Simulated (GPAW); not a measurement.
## A GW run on Ga2O3 (C2/m) in GPAW, with inputs changed

A base run on Ga2O3 (C2/m), then changed inputs.

Main program and level: GPAW 26.7.0; PBE and many-body steps on it, plane waves.

## (1) The structure

It takes space group C2/m (No. 12, monoclinic). Conventional cell: a = 12.214 Å, b = 3.037 Å, c = 5.798 Å, α = 90.00°, β = 103.83°, γ = 90.00°. Ga has 4 O at 1.83 to 1.86 Å nearest. Nearest to Ga lie 6 O at 1.94 to 2.07 Å. Nearest to O lie 3 Ga at 1.83 to 1.94 Å. Nearest to O lie 4 Ga at 1.86 to 2.07 Å. Nearest to O lie 3 Ga at 1.83 to 1.94 Å. Farther neighbours and most contacts between anions are not listed.

Coordinates:

```cif
data_structure
_symmetry_space_group_name_H-M 'C2/m'
_symmetry_Int_Tables_number 12
_cell_length_a 12.2140
_cell_length_b 3.0371
_cell_length_c 5.7981
_cell_angle_alpha 90.000
_cell_angle_beta 103.830
_cell_angle_gamma 90.000
_cell_volume 208.85
loop_
_atom_site_label
_atom_site_type_symbol
_atom_site_symmetry_multiplicity
_atom_site_Wyckoff_symbol
_atom_site_fract_x
_atom_site_fract_y
_atom_site_fract_z
_atom_site_occupancy
Ga1 Ga 4 i 0.09050 0.00000 0.79460 1
Ga2 Ga 4 i 0.15866 0.50000 0.31402 1
O1 O 4 i 0.16450 0.00000 0.10980 1
O2 O 4 i 0.17330 0.00000 0.56320 1
O3 O 4 i 0.49590 0.00000 0.25660 1
```

The cell and positions come from the Crystallography Open Database and are kept as given unless a step says otherwise.

## (2) Base

This step: GPAW 26.7.0; G0W0 on PBE, plane waves, PAW.

Now the one-shot GW correction: screening in the RPA, then the self-energy of the levels asked for.

Contents of run.py:

```python
import json
import numpy as np
from gpaw.mpi import world
from gpaw.response.g0w0 import G0W0

gw = G0W0('full.gpw',
    filename='gw',
    kpts=[0, 23],
    bands=(22, 26),
    ecut=39,
    nbands=57,
    integrate_gamma='WS',
    ppa=True)
gw.calculate()
res = {mode: {k: v for k, v in r.items() if k != 'sigma_eskwn'}
       for mode, r in gw.all_results.items()}

if world.rank == 0:
    with open('result.json', 'w') as f:
        json.dump(res, f, default=lambda x: x.tolist())
```

Run with:

```bash
$ mpirun -n 4 gpaw python run.py
```

Numbers of over 12 decimals in the logs are rounded to 6 here.

Output:

```text
Using integrator: PointIntegrator
FrequencyGridDescriptor(from 0.000+0.000j to 0.000+27.211j eV, 2 points)
Nonperiodic BCs:  [False False False]
Using integrator: PointIntegrator
FrequencyGridDescriptor(from 0.000+0.000j to 0.000+27.211j eV, 2 points)
Nonperiodic BCs:  [False False False]
  ___  _ _ _
 |   || | | |
 | | || | | |
 |__ ||_____|
 |___|

BZ k-points: Symmetries present (total): 4

  [... matrices ...]
64 k-points: 4 x 4 x 4 Monkhorst-Pack grid + [1/8,1/8,1/8]
24 k-points in the irreducible part of the Brillouin zone
       k-points in crystal coordinates                weights
   0:     0.00000000    0.00000000    0.00000000          1/64
   1:     0.00000000    0.00000000    0.25000000          2/64
   2:     0.00000000    0.00000000    0.50000000          1/64
   3:     0.25000000   -0.25000000    0.00000000          2/64
   4:     0.25000000   -0.25000000    0.25000000          4/64
   5:     0.25000000   -0.25000000    0.50000000          2/64
   6:     0.25000000    0.00000000   -0.25000000          4/64
   7:     0.25000000    0.00000000    0.00000000          4/64
   8:     0.25000000    0.00000000    0.25000000          4/64
   9:     0.25000000    0.00000000    0.50000000          4/64
          ...
  23:     0.50000000    0.50000000    0.50000000          1/64

Distributing spins, k-points and bands (1 x 2 x 4) over 4 processes
Number of blocks: 1

Quasi particle states:
k-points (IBZ indices): [0, 23]
Band range: (22, 26)
  [... matrices ...]
Computational parameters:
Plane wave cut-off: 39 eV
Number of bands: 57
Coulomb cutoff: None
Broadening: 0.1 eV

fxc modes: GW
Kernel: RPA
Using Godby-Needs plasmon-pole approximation:
  Fitting energy: i*E0, E0 = 1.000 Hartree
Summing all q:

Calculating screened Coulomb potential
No Coulomb truncation
FrequencyGridDescriptor(from 0.000+0.000j to 0.000+27.211j eV, 2 points)
Removing empty qpoint cache files...

Calculating chi0 body with:
    Ground state adapter containing:
    Number of spins: 1
    Number of kpoints: 64
    Number of irreducible kpoints: 24
    Number of completely occupied states: 24
    Number of partially occupied states: 24
    Occupied states memory: 16.611328125 M / cpu

    Linear response parametrization:
    q_c: [0.0, 0.0, 0.0]
    Number of frequency points: 2
    Planewave cutoff: 39.0
    Number of bands: 57
    Number of planewaves: 63
    Broadening (eta): 1e-06
    comm.size: 4
    kncomm.size: 4
    blockcomm.size: 1

    Memory estimate of potentially large arrays:
        chi0_wGG: 0.121124 M / cpu
Integrating chi0 body.

Symmetries of q_c:
    Direct symmetries (Uq -> q): 4
    Indirect symmetries (TUq -> q): 0
In total 4 allowed symmetries.

  [... matrices ...]
24 groups of equivalent kpoints. 62.5% reduction.

Integral kind: response function
Integrating chi0 head and wings.

Symmetries of q_c:
    Direct symmetries (Uq -> q): 4
    Indirect symmetries (TUq -> q): 0
In total 4 allowed symmetries.

  [... matrices ...]
24 groups of equivalent kpoints. 62.5% reduction.

Integral kind: response function wings

Calculating chi0 body with:
    Ground state adapter containing:
    Number of spins: 1
    Number of kpoints: 64
    Number of irreducible kpoints: 24
    Number of completely occupied states: 24
    Number of partially occupied states: 24
    Occupied states memory: 16.611328125 M / cpu

    Linear response parametrization:
[... the further q-points ...]

Results:
f:      Occupation numbers
eps:     KS-eigenvalues [eV]
vxc:     KS vxc [eV]
exx:     Exact exchange [eV]
sigma:   Self-energies [eV]
dsigma:  Self-energy derivatives
Z:       Renormalization factors
qp:      QP-energies [eV]

k-point 0 (0): (0.000, 0.000, 0.000)                GW
band       f     eps     vxc     exx   sigma  dsigma       Z      qp
                                                                   GW
  22   1.000   4.721 -21.138 -26.645   4.779  -0.263   0.792   4.144
  23   1.000   4.994 -21.523 -27.160   4.861  -0.259   0.794   4.376
  24   0.000   7.453 -16.695 -12.320  -2.494  -0.175   0.851   9.054
  25   0.000  10.774 -17.097 -11.614  -2.880  -0.193   0.838  12.956

k-point 1 (23): (0.500, 0.500, 0.500)                GW
band       f     eps     vxc     exx   sigma  dsigma       Z      qp
                                                                   GW
  22   1.000   4.420 -21.067 -26.668   4.851  -0.262   0.792   3.826
  23   1.000   5.022 -21.086 -26.888   4.999  -0.265   0.790   4.388
  24   0.000  10.249 -18.334 -13.231  -2.621  -0.194   0.837  12.327
  25   0.000  10.403 -17.538 -12.342  -2.725  -0.197   0.836  12.468
```

Wall time 6.4 min (4 MPI ranks of Intel Xeon Platinum 8259CL at 2.50GHz (Skylake/Cascade Lake), shared host); peak memory 2.9 GiB.

Numbers from this step:

| Quantity | Value |
| --- | --- |
| G0W0 gap on the points computed | 4.666 eV |
| least direct G0W0 gap on the computed points | 4.678 eV |
| Z at the valence top | 0.7902 |
| Z at the conduction bottom | 0.8513 |
| starting gap on the mesh | 2.431 eV |
| k of the valence top | 0.5, 0.5, 0.5 |
| k of the conduction bottom | 0, 0, 0 |

The gap on the mesh goes from 2.43 eV to 4.67 eV, a correction of +2.24 eV.

## (3) No empty band in the sums

run.py, as its differences from that of step 2:

```diff
@@ -9,4 +9,4 @@
     bands=(22, 26),
-    ecut=39,
-    nbands=57,
+    ecut=52,
+    nbands=24,
     integrate_gamma='WS',
```

Run with:

```bash
$ mpirun -n 4 gpaw python run.py
```

Output:

```text
Using integrator: PointIntegrator
FrequencyGridDescriptor(from 0.000+0.000j to 0.000+27.211j eV, 2 points)
Nonperiodic BCs:  [False False False]
Using integrator: PointIntegrator
FrequencyGridDescriptor(from 0.000+0.000j to 0.000+27.211j eV, 2 points)
Nonperiodic BCs:  [False False False]
  ___  _ _ _
 |   || | | |
 | | || | | |
 |__ ||_____|
 |___|

BZ k-points: Symmetries present (total): 4

  [... matrices ...]
64 k-points: 4 x 4 x 4 Monkhorst-Pack grid + [1/8,1/8,1/8]
24 k-points in the irreducible part of the Brillouin zone
       k-points in crystal coordinates                weights
   0:     0.00000000    0.00000000    0.00000000          1/64
   1:     0.00000000    0.00000000    0.25000000          2/64
   2:     0.00000000    0.00000000    0.50000000          1/64
[...]
9:     0.25000000    0.00000000    0.50000000          4/64
          ...
  23:     0.50000000    0.50000000    0.50000000          1/64

Distributing spins, k-points and bands (1 x 2 x 4) over 4 processes
Number of blocks: 1

Quasi particle states:
k-points (IBZ indices): [0, 23]
Band range: (22, 26)
  [... matrices ...]
Computational parameters:
Plane wave cut-off: 52 eV
Number of bands: 24
Coulomb cutoff: None
Broadening: 0.1 eV

fxc modes: GW
Kernel: RPA
Using Godby-Needs plasmon-pole approximation:
  Fitting energy: i*E0, E0 = 1.000 Hartree
Summing all q:

Calculating screened Coulomb potential
No Coulomb truncation
FrequencyGridDescriptor(from 0.000+0.000j to 0.000+27.211j eV, 2 points)
Removing empty qpoint cache files...

Calculating chi0 body with:
    Ground state adapter containing:
    Number of spins: 1
    Number of kpoints: 64
    Number of irreducible kpoints: 24
    Number of completely occupied states: 24
    Number of partially occupied states: 24
[...]
Number of frequency points: 2
    Planewave cutoff: 52.0
    Number of bands: 24
    Number of planewaves: 91
    Broadening (eta): 1e-06
    comm.size: 4
    kncomm.size: 4
    blockcomm.size: 1

    Memory estimate of potentially large arrays:
        chi0_wGG: 0.252716 M / cpu
Integrating chi0 body.

Symmetries of q_c:
    Direct symmetries (Uq -> q): 4
    Indirect symmetries (TUq -> q): 0
In total 4 allowed symmetries.

  [... matrices ...]
24 groups of equivalent kpoints. 62.5% reduction.

Integral kind: response function
Integrating chi0 head and wings.

Symmetries of q_c:
    Direct symmetries (Uq -> q): 4
    Indirect symmetries (TUq -> q): 0
In total 4 allowed symmetries.

  [... matrices ...]
24 groups of equivalent kpoints. 62.5% reduction.

Integral kind: response function wings

Calculating chi0 body with:
    Ground state adapter containing:
    Number of spins: 1
    Number of kpoints: 64
    Number of irreducible kpoints: 24
    Number of completely occupied states: 24
    Number of partially occupied states: 24
    Occupied states memory: 16.611328125 M / cpu

    Linear response parametrization:
[... the further q-points ...]

Results:
f:      Occupation numbers
eps:     KS-eigenvalues [eV]
vxc:     KS vxc [eV]
exx:     Exact exchange [eV]
sigma:   Self-energies [eV]
dsigma:  Self-energy derivatives
Z:       Renormalization factors
qp:      QP-energies [eV]

k-point 0 (0): (0.000, 0.000, 0.000)                GW
band       f     eps     vxc     exx   sigma  dsigma       Z      qp
                                                                   GW
  22   1.000   4.721 -21.138 -26.645     nan     nan     nan     nan
  23   1.000   4.994 -21.523 -27.160     nan     nan     nan     nan
  24   0.000   7.453 -16.695 -12.320     nan     nan     nan     nan
[...]
k-point 1 (23): (0.500, 0.500, 0.500)                GW
band       f     eps     vxc     exx   sigma  dsigma       Z      qp
                                                                   GW
[...]
24   0.000  10.249 -18.334 -13.231     nan     nan     nan     nan
  25   0.000  10.403 -17.538 -12.342     nan     nan     nan     nan
```

Run time: 87 s. Hardware: 4 MPI ranks; peak memory 2.9 GiB; 5.8 min of CPU time.

The run ended normally, though the input holds a fault or crude settings.

The fault put into this input: no empty band in the sums.

## (4) Side by side

Times are wall times on 4 MPI ranks of Intel Xeon Platinum 8259CL at 2.50GHz (Skylake/Cascade Lake), shared host, good to a factor of about two.

```
 run   mesh  bands  screening cutoff (eV)  DFT gap (eV)  gap on the mesh (eV)  direct (eV)     time
base  4×4×4     57                     39         2.431                 4.666        4.678  6.4 min
```

## (5) What came out

```json
{"base": "4.666 eV", "known limits": "not at the basis limit; no spin-orbit coupling"}
```

Bands and cutoff are finite, so the gap is not at the basis limit. The miss can reach some tenths of an eV and take either sign; the mesh is an error of its own. These stock PAW sets were not made for GW; the filled d or f shell of Ga lies in the frozen core, which bears on start and correction. In the G0W0 run levels were corrected at 2 k points alone, so a gap called «on the mesh» is the least over those, and an edge elsewhere would be missed. Mesh or cutoff lie under what a gap needs, so these runs test behaviour and cost; their gaps are not to be quoted. The many-body steps are scalar-relativistic: spin-orbit coupling is not in them.

[Paths, hosts, dates, memory and timing lines, banners, echoed tables and standing remarks are left out of the program output.]

[Logs are printed without paths, hosts, clocks, repeated set-up lines and the standing remarks that a program may print on its own settings, such as how far it seeks lower states.]

[Runs of the session that timed out or met a known fault of the program may be left out.]

[Hosts, paths, dates, database ids (printed as entryN), source tags and the programs' standing remarks are cut or masked in the printed files.]
